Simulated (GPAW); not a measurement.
An input for GPAW 26.7.0 (RbCl (Fm-3m)):

```python
import json
import numpy as np
from gpaw.mpi import world
from gpaw.response.g0w0 import G0W0

gw = G0W0('full.gpw',
    filename='gw',
    kpts=[0],
    bands=(6, 10),
    ecut=150,
    nbands=296,
    integrate_gamma='WS',
    ppa=True)
gw.calculate()
res = {mode: {k: v for k, v in r.items() if k != 'sigma_eskwn'}
       for mode, r in gw.all_results.items()}

if world.rank == 0:
    with open('result.json', 'w') as f:
        json.dump(res, f, default=lambda x: x.tolist())
```

```sh
mpirun -n 4 gpaw python run.py
```

The stored states that it reads are on a 4×4×4 mesh. The structure is cubic, space group Fm-3m (No. 225). The conventional cell has a = 6.579 Å, b = 6.579 Å, c = 6.579 Å, α = 90.00°, β = 90.00°, γ = 90.00°. Nearest to Rb lie 6 Cl at 3.29 Å. Nearest to Cl lie 6 Rb at 3.29 Å. Farther neighbours and most contacts between anions are not listed.

Q: Estimate wall time and host memory on 4 MPI ranks of Arm Neoverse V2, shared host.

It took 78 s; on shared hardware allow 39 s to 2.6 min. Peak host memory was 1.4 GiB.

The screening grows as filled bands × empty bands × pairs of k points, times the square of the screening basis for the matrix.

[Paths, hosts, dates, memory and timing lines, banners, echoed tables and standing remarks are left out of the program output.]

[Logs are printed without paths, hosts, clocks, repeated set-up lines and the standing remarks that a program may print on its own settings, such as how far it seeks lower states.]

[Runs of the session that timed out or met a known fault of the program may be left out.]

[Hosts, paths, dates, database ids (printed as entryN), source tags and the programs' standing remarks are cut or masked in the printed files.]
